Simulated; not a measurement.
# Charge state 0 of O_i (7-fold void) in Li3VO4 (Pmn2_1), part 2 of 2

How does the lattice of Li3VO4 (Pmn2_1) respond to O_i (7-fold void) at charge 0, and which states lie at the filling edge? The model is a cell of 64 host atoms with 1 O put in.

Plane-wave PAW DFT, PBEsol and r2SCAN; relaxation and single points of a defect supercell.

So far: Set-up; Relaxing the atoms, PBEsol.

**2. Relaxing the atoms, PBEsol (continued)**

Level of this step: plane-wave PAW DFT, PBEsol; relaxation of all atoms of a defect supercell.

The steps of the relaxation (22 of 24):

```tsv
step	energy less that of the first step (eV)	largest force component (eV/Å)
1	0.0000	4.0816
2	-1.3771	2.3982
3	-2.5211	3.2934
4	-3.3895	2.7949
5	-3.6330	3.6945
6	-4.0133	1.2148
8	-4.3238	0.5018
9	-4.3429	0.2191
10	-4.2655	0.7251
11	-4.3534	0.1929
12	-4.3528	0.2114
13	-4.3562	0.0454
14	-4.3579	0.1165
15	-4.3633	0.1547
16	-4.3662	0.1828
17	-4.3812	0.4779
19	-4.2579	0.8367
20	-4.3927	0.1176
21	-4.3920	0.1389
22	-4.3950	0.1087
23	-4.3954	0.0118
24	-4.3954	0.0118
```

Relaxation steps 10, 12, 19, 21 were tried and not accepted.

The atoms that moved most (Å, from the sites as typed, ahead of the random displacement, the mean shift of all atoms taken out):

```tsv
atom	dx	dy	dz	length
O65	0.188	-1.109	-0.572	1.262
O37	-0.416	-0.479	0.014	0.634
Li5	0.227	0.146	-0.121	0.295
Li21	0.007	-0.261	-0.136	0.294
O47	0.050	0.094	0.020	0.108
O43	0.002	0.031	0.085	0.091
Li12	0.007	0.059	0.068	0.090
O58	0.013	0.054	0.068	0.088
```

The largest force component ends at 0.0118 eV/Å, within the tolerance of 0.02 eV/Å. The energy fell by 4.40 eV, counted from the randomly displaced start.

Neighbours of O65 at the end:

```tsv
atom	distance (Å)
O37	1.463
Li5	1.846
V28	1.923
Li9	1.986
O47	2.557
O36	2.611
O51	2.785
O43	2.802
Li23	2.805
```

Among the atoms that came to bonding distance: O37–O65 1.46 Å (from 2.05).

**3. Single point**

Defect states can disperse in a cell of this size, so the energy is taken again at a 2×2×2 shifted mesh, on the relaxed structure. This run also reports how far each state near the gap is spread.

The sampling is now a 2×2×2 shifted mesh.

The input, q0.point/input.yaml:

```yaml
crystal:
  checkpoint: "../q0.relax.run"
  host: checkpoint
basis:
  ecutwfc: 420
  xc_grid: 2
hamiltonian:
  xc: pbesol
kpoints:
  mp_grid: { grid: [2, 2, 2], shift: [0.5, 0.5, 0.5] }
scf:
  occupations: { method: fermi_dirac, width: 0.01 }
  max_iter: 60
output:
  forces: true
  eigenvalues: true
  charged_corrections:
    epsilon: [3.25, 3.13, 3.33]
    static_epsilon: [6.65, 6.29, 7.7]
    defect_position: [0.655866, 0.388351, 0.267515]
  eigenstates: { localisation: true }
  populations: true
  band_densities: [{ bands: [v1, v1] }, { bands: [c1, c1] }]
  write_density: true
  write_potential: true
  volumetric_format: npy
  elf: true
checkpoint:
  read: "../q0.relax.run"
  write: "../q0.point.run"
  compress: false
  write_wavefunctions: false
  write_every: 100000
```

Launch:

```bash
dft run input.yaml --threads 4 --pin off --max-ram 7536MiB --backend cpu --events-out ev --progress --plain --runs-dir out
```

Numbers of over 12 decimals in the logs are rounded to 6 here.

The program printed:

```text
[...]
crystal.checkpoint: the structure is that of <dir>, a `relax` run, at its step 24: its result, under pbesol at a charge of 0 e; 65 atoms read, 0 with a starting moment; crystal.structure_sha256 for this input is
[...]
Crystal: 65 atoms, lattice volume = 670.475 Å³
Basis set: ecut = 420 eV, 13091 PW (Γ), exchange–correlation on 144×144×144 points (8 copies of the dense FFT grid, shifted against one another)
Bands: 252, of which v1, the nominal top of the filled ones, is band 187 counted from 1 (186 counted from 0)
Symmetry: 1 space group operations
[...]
k-points: 4 of 8 (time reversal used)
[...]
SCF iter   6: F=-46530.272304 eV  HF=-46530.272304 eV  |F-HF|=3.26e-9  |Δ(HF+E_count)|=   1.09e-7  Δρ=3.24e-6  dr2=7.69e-8  ethr=2.67e-11  ⟨swp⟩=6.5  Hψ=4527  notcnv=0
SCF 1 converged in 6 iterations: F = -46530.272304 eV  dr2 = 7.69e-8
[...]
SCF converged after 6 iterations
Free energy (F): -46530.272304 eV
[...]
Internal energy: -46530.272304 eV  (E = F + TS)
E sigma→0 (E₀):  -46530.272304 eV
Fermi energy:    5.589636 eV
[...]
--- Forces (eV/Å), atoms counted from 1 ---
  atom   1  Li     0.00369365     0.00082928    -0.00161809
  atom   2  Li     0.00674921     0.00013860     0.00082484
  [... 1 atom left out ...]
  atom   4  Li     0.00565548     0.00346666     0.00295118
  [... 4 atoms left out ...]
  atom   9  Li    -0.00436852     0.00117105    -0.00068806
  [... 5 atoms left out ...]
  atom  15  Li    -0.00625083     0.00080375    -0.00193855
  [... 7 atoms left out ...]
  atom  23  Li    -0.00297543     0.00649769    -0.00230714
  [... 4 atoms left out ...]
  atom  28  V      0.00550329     0.00896424    -0.00429987
  [... 14 atoms left out ...]
  atom  43  O     -0.00359229     0.00290918     0.01053399
  [... 3 atoms left out ...]
  atom  47  O     -0.00472214    -0.00098430     0.00808388
  [... 3 atoms left out ...]
  atom  51  O      0.00527529    -0.00289634     0.00478902
  [... 8 atoms left out ...]
  atom  60  O     -0.00169635    -0.00345239     0.00207099
  [... 4 atoms left out ...]
  atom  65  O     -0.00373759    -0.00923966     0.00061683
  max |Σ_I F_I| component: 3.92e-5 eV/Å
--- Band table (eV) ---
[...]
[... further k-points left out ...]
--- Löwdin populations: 65 sites ---
  site symbol       q [e]
     0     Li      2.2604
     1     Li      2.2617
  [... 1 atom left out ...]
     3     Li      2.2597
  [... 4 atoms left out ...]
     8     Li      2.2628
  [... 5 atoms left out ...]
    14     Li      2.2599
  [... 7 atoms left out ...]
    22     Li      2.2597
  [... 4 atoms left out ...]
    27      V     11.6624
  [... 14 atoms left out ...]
    42      O      6.7611
  [... 3 atoms left out ...]
    46      O      6.7923
  [... 3 atoms left out ...]
    50      O      6.7972
  [... 8 atoms left out ...]
    59      O      6.8156
  [... 4 atoms left out ...]
    64      O      6.4622
  spilling = 0.006013 (of n_electrons = 374.000000)
--- Band densities, each state counted as filled ---
  window                                       electrons  max residual (eV)  cut levels
  bands: [v1, v1]                               2.000000             2.2e-9           0
  bands: [c1, c1]                               2.000000             1.1e-4           0
```

It took 47 s on 4 threads of Arm Neoverse V1, shared host; peak memory 3.2 GiB.

Under PBEsol at a 2×2×2 shifted mesh the largest force component on this structure is 0.04 eV/Å.

States next to the filling edge at the first k-point, on the run's own zero (eigenstates.tsv). The participation number counts the atoms that a state is spread over, of 65; bands count from 0.

```tsv
spin	band	energy (eV)	occupation	participation	largest share on	share
both	181	3.073	2.00	23.7	O48	0.10
both	182	3.086	2.00	25.3	O57	0.07
both	183	3.099	2.00	15.4	O49	0.16
both	184	3.115	2.00	21.2	O58	0.12
both	185	3.571	2.00	7.2	O65	0.20
both	186	4.172	2.00	3.3	O65	0.39
both	187	7.014	0.00	2.1	V28	0.67
both	188	7.309	0.00	8.2	V30	0.27
both	189	7.328	0.00	7.9	V30	0.28
both	190	7.356	0.00	8.4	V27	0.27
both	191	7.362	0.00	9.5	V27	0.23
```

Under PBEsol at the first k-point of a 2×2×2 shifted mesh, the highest filled state is spread over 3 of 65 atoms, and the lowest empty one, 2.84 eV above it, is spread over 2 of 65 atoms.

Löwdin populations of the atoms near the centre, and their excess over far atoms of the same element, which can also hold differences between inequivalent host sites (the log counts sites from 0):

```tsv
atom	distance from the centre (Å)	electrons	excess
O65	1.27	6.462	-0.354
Li23	2.04	2.260	-0.001
Li15	2.06	2.260	-0.001
Li4	2.07	2.260	-0.001
O51	2.12	6.797	-0.019
O47	2.14	6.792	-0.024
V28	2.25	11.662	-0.013
Li9	2.36	2.263	0.002
```

Smooth density of the highest filled band in the bc plane at fractional x = 0.656, through the centre, with atoms of Li and V and O within 0.45 Å of it.

Ten steps, logarithmic in the rise over the least value, from '0' (0.000 Å⁻³) to '9' (0.066 Å⁻³), each cell a mean:
```
311000011244311233331112545
210000011233211123221112212
100000001111111111111111100
000000000110000111110000000
000000000000000001111000000
000110000000001013421000000
001111000000112113421000000
000000000001222102431000000
000000000001121101221000000
000000000112211101110000000
000000000123311100000001100
000000000125442100000001110
000000000123552100000000000
000000000001321000000000000
000000001111111001110000000
000000001221111023310000000
011112212443111257520000000
113336523565211489620000001
335789733566311477411000013
656779622555311232111001356
534324312332113211100001466
211101101111123210000001232
111000000111111011111000110
311000101134211123321111333
```
Columns run along b (9.6 Å), rows up along c (9.6 Å). Atoms in or near the plane, at fractional coordinates: Li at (0.26, 0.41), Li at (0.76, 0.92), V at (0.51, 0.09), V at (0.00, 0.17), V at (0.50, 0.67), O at (0.45, 0.49), O at (0.94, 0.98), O at (0.17, 0.20), O at (0.67, 0.71).

Smooth density of the lowest empty band in the bc plane at fractional x = 0.656, through the centre, with atoms of Li and V and O within 0.45 Å of it.

Ten steps, logarithmic in the rise over the least value, from '0' (0.00 Å⁻³) to '9' (0.61 Å⁻³), each cell a mean:
```
000000012320001000000000110
000000011100000000000000000
000000000000000000000000000
000000000000000000000000000
000000000000000000000000000
000000000000000000000000000
000000000000111000000000000
000000000000121000000000000
000000000000112100000000000
000000000000000000000000000
000000000000000000000000000
000000000000000000000000000
000000000000000000000000000
000000000000000000000000000
000000000000000000000000000
000000000000000011000000000
000000000000000011000000000
000000000000000011221000000
100000000000013202321000001
210000000001115433100000012
210000000003458896200000012
100000000103469885200000000
000000012332168621000000000
000000012452034300000000000
```
Columns run along b (9.6 Å), rows up along c (9.6 Å). Atoms in or near the plane, at fractional coordinates: Li at (0.26, 0.41), Li at (0.76, 0.92), V at (0.51, 0.09), V at (0.00, 0.17), V at (0.50, 0.67), O at (0.45, 0.49), O at (0.94, 0.98), O at (0.17, 0.20), O at (0.67, 0.71).

Valence density in the bc plane at fractional x = 0.656, through the centre, with atoms of Li and V and O within 0.45 Å of it. It is the smooth field of the valence electrons, not physical close to the nuclei.

Ten steps, logarithmic in the rise over the least value, from '_' (0 e/Å³) to '@' (13 e/Å³), each cell a mean:
```
++::____________..--====--::..........::--::..==##%%%%
--..____________....::::....________..**%%**::--++****
..____________----....______________::**##++....::--::
____..::::::..----..________________..::::..__________
__..--====--::....____............::----::..__________
..::==****==::..____..::::--------++****==..__________
::--++****==::____....--**%%##++++##%%##++::__________
==++++====::..______..++%%@@@@**++####**==..______..::
####**==::..________..++%%@@%%++--==++--::____....::==
####**--..__________..--++**++::::::....____..::--==++
++++--::....______..--++**++==::..__________::==****++
--::........______::==##%%##==::__________..::++****==
............----::::++##%%##==..__________..::==++==--
__________--####==::--++**==::____________....::::::..
__________==####--....::::....__________::==--..______
________....--::________________..::::..::==::________
____..::----::..____________....--====--....____......
--::--==****==::______........--++**++--..____....::::
##**==**%%%%++::..____......::==++**++--..____..::==##
@@##++##%%##++::______....--++++++==--::______..--##@@
@@##====++==::..____..::--**%%##++--....______..==##@@
**==::::::....____..::--==**%%##==::..________..--++##
==::..__________..::==**++++++==::......______::--++++
++--..__________..--++**++==::..........____..--**####
```
Columns run along b (9.6 Å), rows up along c (9.6 Å). Atoms in or near the plane, at fractional coordinates: Li at (0.26, 0.41), Li at (0.76, 0.92), V at (0.51, 0.09), V at (0.00, 0.17), V at (0.50, 0.67), O at (0.45, 0.49), O at (0.94, 0.98), O at (0.17, 0.20), O at (0.67, 0.71).

**4. Single point on the relaxed structure, r2SCAN**

r2SCAN on the same structure is run to see how far the result rests on the functional, though not on the errors that semilocal functionals share; the sampling changes too, to one point at (¼, ¼, ¼), so differences hold both changes. This run also reports how far each state near the gap is spread.

The sampling is now one point at (¼, ¼, ¼).

q0.r2scan/input.yaml, as its differences from q0.point/input.yaml of step 3:

```diff
@@ -4,8 +4,8 @@
 basis:
-  ecutwfc: 420
+  ecutwfc: 500
   xc_grid: 2
 hamiltonian:
-  xc: pbesol
+  xc: r2scan
 kpoints:
-  mp_grid: { grid: [2, 2, 2], shift: [0.5, 0.5, 0.5] }
+  mp_grid: { grid: [1, 1, 1], shift: [0.25, 0.25, 0.25] }
 scf:
@@ -26,6 +26,4 @@
   volumetric_format: npy
-  elf: true
 checkpoint:
-  read: "../q0.relax.run"
-  write: "../q0.point.run"
+  write: "../q0.r2scan.run"
   compress: false
```

The program printed:

```text
[...]
Crystal: 65 atoms, lattice volume = 670.475 Å³
Basis set: ecut = 500 eV, 16989 PW (Γ), exchange–correlation on 144×144×144 points (8 copies of the dense FFT grid, shifted against one another)
Bands: 252, of which v1, the nominal top of the filled ones, is band 187 counted from 1 (186 counted from 0)
Symmetry: 1 space group operations
[...]
k-points: 1
[...]
SCF iter   1: F=—  HF=-47098.551194 eV  |F-HF|=—  |Δ(HF+E_count)|=         —  Δρ=2.49e-2  dr2=5.29e0  dr2_τ=3.01e0  ethr=1.77e-3  ⟨swp⟩=7.0  Hψ=875  notcnv=0  defer=39
[...]
SCF iter  12: F=-47099.160342 eV  HF=-47099.160342 eV  |F-HF|=2.43e-8  |Δ(HF+E_count)|=   3.79e-8  Δρ=3.36e-6  dr2=8.16e-8  dr2_τ=6.67e-9  ethr=2.67e-11  ⟨swp⟩=13.0  Hψ=1629  notcnv=0
SCF 1 converged in 12 iterations: F = -47099.160342 eV  dr2 = 8.16e-8
[...]
SCF converged after 12 iterations
Free energy (F): -47099.160342 eV
[...]
atom  65  O     -0.00038245     0.04218712    -0.03092165
  max |Σ_I F_I| component: 1.62e-3 eV/Å
--- Band table (eV) ---
[...]
--- Löwdin populations: 65 sites ---
  site symbol       q [e]
     0     Li      2.2462
     1     Li      2.2472
  [... 1 atom left out ...]
     3     Li      2.2452
[...]
8     Li      2.2482
[...]
14     Li      2.2454
[...]
22     Li      2.2449
[...]
27      V     11.5576
[...]
42      O      6.8005
  [... 3 atoms left out ...]
    46      O      6.8329
  [... 3 atoms left out ...]
    50      O      6.8378
  [... 8 atoms left out ...]
    59      O      6.8570
  [... 4 atoms left out ...]
    64      O      6.4861
  spilling = 0.005624 (of n_electrons = 374.000000)
--- Band densities, each state counted as filled ---
  window                                       electrons  max residual (eV)  cut levels
  bands: [v1, v1]                               2.000000             1.3e-9           0
  bands: [c1, c1]                               2.000000             1.5e-4           0
[key lines of the parts left out:]
Fermi energy:    5.423053 eV
```

Elapsed: 28 s, on 4 threads; peak memory 1.6 GiB; 1.8 min of CPU time.

Under r2SCAN at one point at (¼, ¼, ¼) the largest force component on this structure is 0.06 eV/Å.

Under r2SCAN at one point at (¼, ¼, ¼), the highest filled state is spread over 3 of 65 atoms, and the lowest empty one, 3.22 eV above it, is spread over 2 of 65 atoms.

Smooth density of the highest filled band in the bc plane at fractional x = 0.656, through the centre, with atoms of Li and V and O within 0.45 Å of it.

Ten steps, logarithmic in the rise over the least value, from '0' (0.000 Å⁻³) to '9' (0.061 Å⁻³), each cell a mean:
```
321000011244311234431112545
210000011233211223321112212
100000001111111111111111100
000000000010000111101000000
000000000000000001111000000
000111000000001013420000000
001111000001112113421000000
000110000001222102431000000
001000000001111101221000000
000000000112211101111000000
000000000123311100000000000
000000000135542110000000010
000000000123553100000000010
000000000001321000100000000
000000001111100011110000000
000000001221111123320000000
011112212443111267520000000
113436523565211489720000001
336789733566311577411100013
556779622555311342111001356
534324312232113311110001466
311111101111123210000001232
111000000111111011221100111
321000101134211123332111334
```
Columns run along b (9.6 Å), rows up along c (9.6 Å). Atoms in or near the plane, at fractional coordinates: Li at (0.26, 0.41), Li at (0.76, 0.92), V at (0.51, 0.09), V at (0.00, 0.17), V at (0.50, 0.67), O at (0.45, 0.49), O at (0.94, 0.98), O at (0.17, 0.20), O at (0.67, 0.71).

**5. Summary of results**

| Property | Result |
| --- | --- |
| charge | 0 |
| total moment | none, the run has no spin polarisation |
| energy gained in the first finished relaxation of this state as set up | 4.40 eV, from the start as set up |
| largest displacement from the places given at the start (PBEsol) | 1.26 Å |
| neighbours of O65 (PBEsol) | O 1.46, Li 1.85, V 1.92, Li 1.99, O 2.56, O 2.61 Å |
| highest filled state at the first k-point (PBEsol, 2×2×2 shifted mesh) | spread over 3 of 65 atoms |
| lowest empty state at the first k-point (PBEsol, 2×2×2 shifted mesh) | 2.84 eV above it, spread over 2 of 65 atoms |
| highest filled state at the first k-point (r2SCAN, one point at (¼, ¼, ¼)) | spread over 3 of 65 atoms |
| lowest empty state at the first k-point (r2SCAN, one point at (¼, ¼, ¼)) | 3.22 eV above it, spread over 2 of 65 atoms |

**Reading.** At charge 0 the cell relaxes by 4.40 eV from its start (a figure that depends in part on that start) in its first finished relaxation; after the last one (PBEsol) atoms stand up to 1.26 Å from the places given at the start; at the first k-point (PBEsol, 2×2×2 shifted mesh) the highest filled state is spread over 3 of 65 atoms and the lowest empty one lies 2.84 eV above it. The energy fell by 4.395 eV from the randomly displaced start; against the sites as typed, O65 ends farthest off, by 1.26 Å, once the mean shift is taken out. O65 ends 1.27 Å from where it was put, so the defect's name tells the start alone. What this leaves open (PBEsol results): PBEsol makes the gap too small and tends to spread out bound carriers.

[Logs are printed without paths, hosts, clocks, repeated set-up lines and the standing remarks that a program may print on its own settings, such as how far it seeks lower states.]

[Hosts, paths, dates, database ids (printed as entryN), source tags and the programs' standing remarks are cut or masked in the printed files.]

[A defect's name tells the site on which it was built; relaxed atoms can leave that site.]

[For some hosts the program warned that the k-mesh of the response run may be too coarse for force constants and the static dielectric constant; such warnings are not shown here.]
